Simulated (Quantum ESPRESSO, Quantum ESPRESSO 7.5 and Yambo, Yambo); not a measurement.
## CaS (Oldhamite): Bethe-Salpeter spectra with Yambo

Aim: follow the lowest exciton of CaS (Oldhamite) as the mesh is refined.

Main program and level: Quantum ESPRESSO 7.5 and Yambo 5.3.0; PBE and many-body steps on it, plane waves.

The database entry behind the starting cell differs from later determinations by our own check (0.1 to 0.3 % short, probably kX units), so it need not match the best structure at ambient conditions.

## 1. Starting point

Symmetry: Fm-3m, No. 225, cubic system. Conventional cell: a = 5.686 Å, b = 5.686 Å, c = 5.686 Å, α = 90.00°, β = 90.00°, γ = 90.00°. Nearest to Ca lie 6 S at 2.84 Å. Nearest to S lie 6 Ca at 2.84 Å. Farther neighbours and most contacts between anions are not listed.

The cell and positions come from the Crystallography Open Database and are kept as given unless a step says otherwise.

## 2. Empty states on the mesh, 6×6×6 mesh, 199 bands

This step: Quantum ESPRESSO 7.5; DFT, PBE, plane waves, norm-conserving pseudopotentials.

The sums over transitions need many empty states on a uniform mesh; this step solves for them.

pw.in reads:

```
&control
  calculation = 'nscf'
  prefix = 'x'
  outdir = 'o'
  pseudo_dir = 'pseudo'
/
&system
  ibrav = 0
  nat = 2
  ntyp = 2
  ecutwfc = 56.0
  nbnd = 199
  force_symmorphic = .true.
/
&electrons
  conv_thr = 1e-9
  electron_maxstep = 80
  diago_full_acc = .true.
  diago_thr_init = 5e-6
/
ATOMIC_SPECIES
  Ca 40.078 Ca.upf
  S 32.06 S.upf
CELL_PARAMETERS angstrom
  -0.0000000000 2.8430000000 2.8430000000
  2.8430000000 0.0000000000 2.8430000000
  2.8430000000 2.8430000000 0.0000000000
ATOMIC_POSITIONS crystal
  Ca 0.0000000000 0.0000000000 0.0000000000
  S 0.5000000000 0.5000000000 0.5000000000
K_POINTS automatic
  6 6 6 0 0 0
```

Run with:

```console
$ OMP_NUM_THREADS=1 mpirun -n 4 pw.x -nk 4 -in pw.in > pw.out
```

Log:

```text
Program PWSCF v.7.5 starts

     This program is part of the open-source Quantum ESPRESSO suite
     for quantum simulation of materials; please cite
         "P. Giannozzi et al., J. Phys.:Condens. Matter 21 395502 (2009);
         "P. Giannozzi et al., J. Phys.:Condens. Matter 29 465901 (2017);
         "P. Giannozzi et al., J. Chem. Phys. 152 154105 (2020);
     in publications or presentations arising from this work. More details at

     Atomic positions and unit cell read from directory:
     o/x.save/

     Message from routine setup:
[...]
70.1346  70.1346  70.5279  71.8188  71.8188  72.6968  74.1478  74.4450
     [... 13 further rows ...]
   138.1600 138.1600 138.4043 138.9754 140.4858 140.4858 140.5435 141.0228
   141.8771 141.8771 142.7779 142.7779 143.3869 145.1801 146.0883

          k =-0.3536-0.3536 0.3536 (  2186 PWs)   bands (ev):

     [... further k-points ...]

     highest occupied, lowest unoccupied level (ev):     6.0894    8.4427

     XML data file, pseudopotentials, collected wavefunctions

=------------------------------------------------------------------------------=
   JOB DONE.
=------------------------------------------------------------------------------=
```

It took 13 s on 4 MPI ranks of AMD EPYC 7R43, shared host; peak memory 0.39 GiB; 50 s of CPU time.

This step gave:

| Item | Value |
| --- | --- |
| gap | 2.353 eV |
| k of the valence top | 0, 0, 0 |
| k of the conduction bottom | 0, -0.5, -0.5 |
| least direct gap | 3.162 eV |
| k points computed | 16 |
| lowest point of the top converged band, above the valence top | 136.4344 eV |

On this mesh the gap is 2.353 eV.

The density comes from a self-consistent run that is not shown.

## 3. Conversion and set-up

This step: Yambo 5.3.0; conversion and set-up on PBE, plane waves, norm-conserving pseudopotentials.

The states are converted to the many-body program's format and the q mesh is built.

Run with:

```console
$ (cd o/x.save; p2y > p2y.log; mv SAVE ../..); yambo > setup.log
```

Log:

```text
 Yambo, version 5.3.0

 [02] CORE Variables Setup
 =========================

  [02.01] Unit cells
  ==================

  Cell kind             :  FCC
  Atoms in the cell     :  Ca  S
  number of Ca atoms    :  1
  number of S  atoms    :  1

  List of atomic masses
  Mass of Ca    :  40.07800
  Mass of S     :  32.06000

  List of atomic coordinates    : [cc]
  Ca1       :  0.000000  0.000000  0.000000  order 1
  S1       :  5.372491  5.372491  5.372491  order 2

  Alat factors          :  5.372491  5.372491  5.372491 [a.u.]
  Direct lattice volume :  310.1396 [a.u.]
[...]
Q [ 1]         [rlu]:  0.000000  0.000000  0.000000
 Q [ 2]         [rlu]:  0.20251E-16  0.63732E-17  0.16667
 Q [ 3]         [rlu]:  0.40502E-16  0.12746E-16  0.33333
[...]
Q [ 8]         [rlu]:  0.86360E-17  0.16667     -0.33333
 Q [ 9]         [rlu]: -0.12746E-16  0.16667     -0.16667
 Q [10]         [rlu]:  0.58756E-16  0.33333      0.33333
     [... 4 further rows ...]
 Q [15]         [rlu]:  0.166667  0.333333 -0.333333
 Q [16]         [rlu]:  0.166667 -0.500000 -0.333333

  [03.01] X indexes
  =================

   [03.01.01] Sigma indexes
   ========================

 [06] Game Over & Game summary
```

## 4. Screening and self-energy, 6×6×6 mesh, 199 bands, screening to 210.9 eV

G0W0 replaces the xc potential by the self-energy, built once from these orbitals. Only a window of levels is corrected, while the sums run over the empty bands that the input names.

This step: G0W0 on PBE, plane waves, norm-conserving pseudopotentials.

gw1.in reads:

```
HF_and_locXC
gw0
dyson
ppa
em1d
rim_cut
RandQpts= 1000000
RandGvec= 1 RL
EXXRLvcs= 56 Ry
VXCRLvcs= 224 Ry
Chimod= "HARTREE"
% BndsRnXp
 1 | 199 |
%
NGsBlkXp= 15.5 Ry
% LongDrXp
 1 | 1 | 1 |
%
% GbndRnge
 1 | 199 |
%
DysSolver= "n"
ExtendOut
PPAPntXp= 27.21138 eV
% QPkrange
 1 | 1 | 7 | 10 |
 13 | 13 | 7 | 10 |
%
```

Run with:

```console
$ OMP_NUM_THREADS=1 mpirun -n 4 yambo -F gw1.in -J gw1 -C gw1 > gw1.log
```

Log:

```text
 Yambo, version 5.3.0

 [02] CORE Variables Setup
 =========================

  [... cell, symmetries and grids as in the set-up ...]

  [02.05] Energies & Occupations
  ==============================

  [X] === General ===
  [X] Electronic Temperature                        :  0.000000  0.000000 [eV K]
  [X] Bosonic    Temperature                        :  0.000000  0.000000 [eV K]
  [X] Finite Temperature mode                       : no
  [X] El. density                                   :  0.34814E+24 [cm-3]
[...]
QP @ state[ 1 ] b range                          :   7  10
   QP @ state[ 2 ] K range                          :  13  13
   QP @ state[ 2 ] b range                          :   7  10
   GF energies kind                                 : Perdew, Burke & Ernzerhof(X)+Perdew, Burke & Ernzerhof(C)
   GF WF`s kind                                     : Perdew, Burke & Ernzerhof(X)+Perdew, Burke & Ernzerhof(C)
   Xs energies kind                                 : Perdew, Burke & Ernzerhof(X)+Perdew, Burke & Ernzerhof(C)
   Xs WF`s kind                                     : Perdew, Burke & Ernzerhof(X)+Perdew, Burke & Ernzerhof(C)

 [11] Game Over & Game summary
```

Hardware: 4 MPI ranks.

This step gave:

| Quantity | Value |
| --- | --- |
| G0W0 gap on the points computed | 4.296 eV |
| starting gap on the mesh | 2.353 eV |
| k of the valence top | 0, 0, 0 |
| k of the conduction bottom | 0, -0.5, -0.5 |
| least direct G0W0 gap on the computed points | 5.191 eV |

The gap on the mesh goes from 2.35 eV to 4.30 eV, a correction of +1.94 eV.

The gap opens by 1.942 eV; the next steps shift the empty bands rigidly by 2.029 eV, the correction at the start's least direct gap.

## 5. Excitons

Optical absorption needs the electron-hole interaction, solved here in a basis of vertical transitions on the mesh.

This step: Bethe-Salpeter equation on PBE with a scissors shift, plane waves, norm-conserving pseudopotentials.

bse3.in reads:

```
optics
bss
bse
em1s
dipoles
rim_cut
RandQpts= 1000000
RandGvec= 1 RL
Chimod= "HARTREE"
BSKmod= "SEX"
BSEmod= "resonant"
BSSmod= "d"
BSENGexx= 30 Ry
BSENGBlk= 6 Ry
% BSEQptR
 1 | 1 |
%
% BSEBands
 6 | 14 |
%
% BEnRange
 0 | 10 | eV
%
% BDmRange
 0.1 | 0.1 | eV
%
BEnSteps= 101
% BLongDir
 1 | 0 | 0 |
%
% BndsRnXs
 1 | 97 |
%
NGsBlkXs= 6 Ry
% LongDrXs
 1 | 1 | 1 |
%
% KfnQP_E
 2.029 | 1.0 | 1.0 |
%
WRbsWF
```

Run with:

```console
$ OMP_NUM_THREADS=1 mpirun -n 4 yambo -F bse3.in -J bse3 -C bse3 > bse3.log
```

Log:

```text
 Yambo, version 5.3.0

 [02] CORE Variables Setup
 =========================

  [... cell, symmetries and grids as in the set-up ...]

  [02.05] Energies & Occupations
  ==============================

  [X] === General ===
  [X] Electronic Temperature                        :  0.000000  0.000000 [eV K]
  [X] Bosonic    Temperature                        :  0.000000  0.000000 [eV K]
  [X] Finite Temperature mode                       : no
  [X] El. density                                   :  0.34814E+24 [cm-3]
  [X] Fermi Level                                   :  6.089354 [eV]

  [X] === Gaps and Widths ===
  [X] Conduction Band Min                           :  2.353334 [eV]
  [X] Valence Band Max                              :  0.000000 [eV]
  [X] Filled Bands                                  :   8
  [X] Empty Bands                                   :    9  199
  [X] Direct Gap                                    :  3.162367 [eV]
  [X] Direct Gap localized at k                     :  13
  [X] Indirect Gap                                  :  2.353334 [eV]
  [X] Indirect Gap between kpts                     :   1  13
  [X] Last valence band width                       :  1.385101 [eV]
  [X] 1st conduction band width                     :  2.871780 [eV]

 [03] Transferred momenta grid and indexing
 ==========================================

 [BZ sampling] Q-grid is User defined and/or read from the database

 IBZ Q-points                                      :  16
 BZ  Q-points                                      :  216

 K/Q-points units:
 rlu = crystal or reduced units; cc = cartesian coordinates; iku = interal k-units

 Q [ 1]         [rlu]:  0.000000  0.000000  0.000000
 Q [ 2]         [rlu]:  0.20251E-16  0.63732E-17  0.16667
 Q [ 3]         [rlu]:  0.40502E-16  0.12746E-16  0.33333
 Q [ 4]         [rlu]:  0.86360E-17  0.86360E-17 -0.50000
 Q [ 5]         [rlu]:  0.29378E-16  0.16667      0.16667
 Q [ 6]         [rlu]:  0.24274E-16  0.16667      0.33333
 Q [ 7]         [rlu]:  0.47005E-17  0.16667      0.50000
 Q [ 8]         [rlu]:  0.86360E-17  0.16667     -0.33333
 Q [ 9]         [rlu]: -0.12746E-16  0.16667     -0.16667
 Q [10]         [rlu]:  0.58756E-16  0.33333      0.33333
     [... 4 further rows ...]
 Q [15]         [rlu]:  0.166667  0.333333 -0.333333
 Q [16]         [rlu]:  0.166667 -0.500000 -0.333333

  [03.01] X + BSE indexes
  =======================

   [03.01.01] Sigma indexes
   ========================

 [04] Coloumb potential Random Integration (RIM)
 ===============================================

  [04.01] RIM initialization
  ==========================

  * Diagonal components only detected *

  8 x (sBL volume)        :  0.029622 [a.u.]
  sBZ random points       :  1000000
  Points outside the sBZ  :   7999624
  RL volume               :  0.799802 [a.u.]
  Integrated volume       :  0.799839 [a.u.]

  [04.02] RIM integrals
  =====================

  Gamma point sphere radius             :  0.056125 [a.u.]
  Points outside the sphere             :   799635
  [Int_sBZ(q=0) 1/q^2]*(Vol_sBZ)^(-1/3) =:  7.763403
                                 should be <:  7.795600

  Summary of Coulomb integrals for non-metallic bands |Q|[au] RIM/Bare

  Q [1] 0.100000E-4 0.995870 * Q [2] 0.168804 1.063761
  Q [5] 0.194918 1.062979 * Q [9] 0.275656 1.026387
  Q [6] 0.323236 1.018651 * Q [3] 0.337609 1.016124
  Q [10] 0.389837 1.013120 * Q [8] 0.424815 1.010916
  Q [14] 0.435851 1.010043 * Q [7] 0.477451 1.008142
  Q [11] 0.506413 1.007445 * Q [4] 0.506413 1.007625
  Q [12] 0.551313 1.006547 * Q [15] 0.576576 1.006011
  Q [13] 0.584755 1.005754 * Q [16] 0.616386 1.005109

 [WARNING] [Xs] User bands 1-97 break level degeneracy

 [05] External/Internal QP corrections
 =====================================

 [QP_apply] Action to be applied: USER defined scissor

  [05.01]  QP corrections report
  ==============================

  [K+QP] === General ===
  [K+QP] Electronic Temperature                     :  0.000000  0.000000 [eV K]
[...]
[K+QP] Valence Band Max                           :  0.000000 [eV]
  [K+QP] Filled Bands                               :   8
  [K+QP] Empty Bands                                :    9  199
  [K+QP] Direct Gap                                 :  5.191367 [eV]
  [K+QP] Direct Gap localized at k                  :  13
  [K+QP] Indirect Gap                               :  4.382334 [eV]
  [K+QP] Indirect Gap between kpts                  :   1  13
  [K+QP] Last valence band width                    :  1.385101 [eV]
  [K+QP] 1st conduction band width                  :  2.871780 [eV]

  [coarse-grid] Minimum Bare Gap        [ev]:  2.353334
  [coarse-grid] Minimum Gap Correction  [ev]:  2.029000

  Eqp @ K [ 1]
   -39.214      -20.188      -20.188      -20.188      -11.335     -0.27454E-10 -0.13671E-10   0.0000
    6.19174   6.19174   6.19174   6.21165   6.78365   6.78365  12.89870  15.07529
  Eqp @ K [ 2]
  -39.21207 -20.23170 -20.19164 -20.19164 -11.14856  -1.04481  -0.36830  -0.36830
    6.20697   6.58094   6.58094   7.43608   7.48542   7.48542  12.90017  14.36958
  Eqp @ K [ 3]
  -39.20623 -20.31608 -20.19823 -20.19823 -10.74388  -2.49502  -0.93025  -0.93025
    6.57089   7.51207   7.51207   8.71953   9.00127   9.00127  12.29403  12.38992
  Eqp @ K [ 4]
[...]
Eqp @ K [ 5]
[...]
Eqp @ K [ 6]
[...]
Eqp @ K [ 7]
[...]
Eqp @ K [ 8]
[...]
Eqp @ K [ 9]
[...]
5.97535   7.73020   8.23024   8.39331   8.93446  10.36675  10.84114  12.33730
    6.92911   7.05317   8.52062   8.65389   8.69493  10.70302  11.37761  12.37186
    5.70036   7.93725   7.94090   8.56444   8.82889   9.90009  12.03202  12.84498

 [06] Dipoles
 ============

  [06.01] Setup: observables and procedures
  =========================================

  [WARNING] [r,Vnl^pseudo] included in position and velocity dipoles.

  [WARNING] In case H contains other non local terms, these are neglected

 [07] Static Dielectric Matrix
 =============================

 [WR./bse3//ndb.em1s]------------------------------------------------------------
  Brillouin Zone Q/K grids (IBZ/BZ)                :   16  216   16  216
  RL vectors                                       :  2891 [WF]
  Coulomb cutoff potential                         : none
  Electronic Temperature                           :  0.000000 [K]
  Bosonic    Temperature                           :  0.000000 [K]
  Static diel. fun.  energies                      : Perdew, Burke & Ernzerhof(X)+Perdew, Burke & Ernzerhof(C)
  wavefunctions                                    : Perdew, Burke & Ernzerhof(X)+Perdew, Burke & Ernzerhof(C)
  Global Gauge                                     : length
  X matrix size                                    :   89
  X band range                                     :    1   97
  X e/h energy range                               : -1.000000 -1.000000 [eV]
  X Time ordering                                  : T
  X Hxc Kernel                                     : HARTREE
  X Drude frequency                                :  0.000000  0.000000
  X poles                                          :  100.0000 [o/o]
  RL vectors in the sum                            :  2891
  [r,Vnl] included                                 : yes
  Field direction                                  :  0.577350E-5  0.577350E-5  0.577350E-5
  BZ energy Double Grid                            : no
  BZ energy DbGd points                            : 0
  BZ Q point size factor                           : -1.000000
  X Optical Averaged directions                    : none

 [08] Bethe Salpeter Equation driver
 ===================================

  [08.01] Bethe Salpeter Equation @q1
  ===================================

   [08.01.01] Transition pre-analysis @q1
   ======================================

   [08.01.02] Transition Groups build-up @q1
   =========================================

   [BSK] Transition groups (total):   32
   [BSK] Size (resonant):   3888
   [BSK]         (total):   3888
   [BSK] N. of matrices :  1

   [08.01.03] Loading Dipoles @q1
   ==============================

   [08.01.04] Independent Particles properties @q1
   ===============================================

   ==========================================================

   [BSE] Exchange components :   893
   [BSE] Correlation components :    89   459

    [08.01.05.01] Screened interaction header I/O
    =============================================

    [08.01.05.02] Main kernel loop
    ==============================

    [08.01.05.03] Wave-Function Phases
    ==================================

    [BSE] WF phases found       :  65.33565 [o/o]

   [08.01.06] BSE solver(s) @q1
   ============================

   [08.01.07] Diago Solver @q1
   ===========================

 [11] Game Over & Game summary
```

Hardware: 4 MPI ranks.

This step gave:

```
transitions in the window                                      : 3888
direct gap of the transition levels                            : 5.191 eV
lowest state                                                   : 4.791 eV
first strong exciton (over a fiftieth of the strongest listed) : 4.806 eV
binding of the lowest state below the direct gap               : 0.4004 eV
Coulomb term of one mesh cell                                  : 0.4040 eV
```

The binding is 0.99 times the screened Coulomb term of one mesh cell (0.40 eV), so it is not shown settled.

The lowest state lies at 4.791 eV, 0.400 eV under the direct gap.

Lines within 3 meV are set at the lowest of them, and the highest group, which the list may cut short, is left out. Lines of the exciton spectrum (strongest = 100):

```
position (eV)  lines merged  strength, relative
        4.791             3                 0.0
        4.806             3                 100
        5.042             3                 0.0
        5.054             3                  71
        5.069             3                 0.0
        5.074             3                 0.0
        5.484             3                 0.0
```

The ε₂ has structure finer than the step of the table below, so its rows give means over 0.5 eV, whole bins alone (the curve runs from 0 to 10 eV). Peaks (eV: height): BSE 4.80: 7.86, 5.50: 11.5, 6.70: 12.5, 7.10: 9.70, 7.40: 9.13, 7.80: 8.58, 8.40: 5.78; no electron-hole interaction 6.00: 6.68, 6.40: 7.50, 7.10: 7.72, 7.90: 7.59, 8.40: 12.4, 8.90: 7.23, 9.60: 7.19.

Field along x; broadening 0.1 eV; transition window only. Limits: finite bands, cutoff and mesh; exciton not shown settled in the k mesh. Table of ε₂ by photon energy; means over each step:

```
photon energy (eV)     BSE  no electron-hole interaction
               0.5  0.0296                        0.0212
               1.0  0.0356                        0.0248
               1.5  0.0437                        0.0293
               2.0  0.0553                        0.0353
               2.5  0.0728                        0.0437
               3.0   0.102                        0.0559
               3.5   0.158                        0.0753
               4.0   0.309                         0.111
               4.5    1.80                         0.203
               5.0    5.45                          1.10
               5.5    7.69                          2.36
               6.0    6.23                          4.86
               6.5    7.54                          5.45
               7.0    8.62                          5.50
               7.5    7.61                          6.24
               8.0    6.19                          7.20
               8.5    4.43                          9.11
               9.0    4.00                          5.71
               9.5    4.16                          5.99
```

(Part 1 of 4 ends here.)

[Paths, hosts, dates, memory and timing lines, banners, echoed tables and standing remarks are left out of the program output.]

[Logs are printed without paths, hosts, clocks, repeated set-up lines and the standing remarks that a program may print on its own settings, such as how far it seeks lower states.]

[Runs of the session that timed out or met a known fault of the program may be left out.]

[Hosts, paths, dates, database ids (printed as entryN), source tags and the programs' standing remarks are cut or masked in the printed files.]
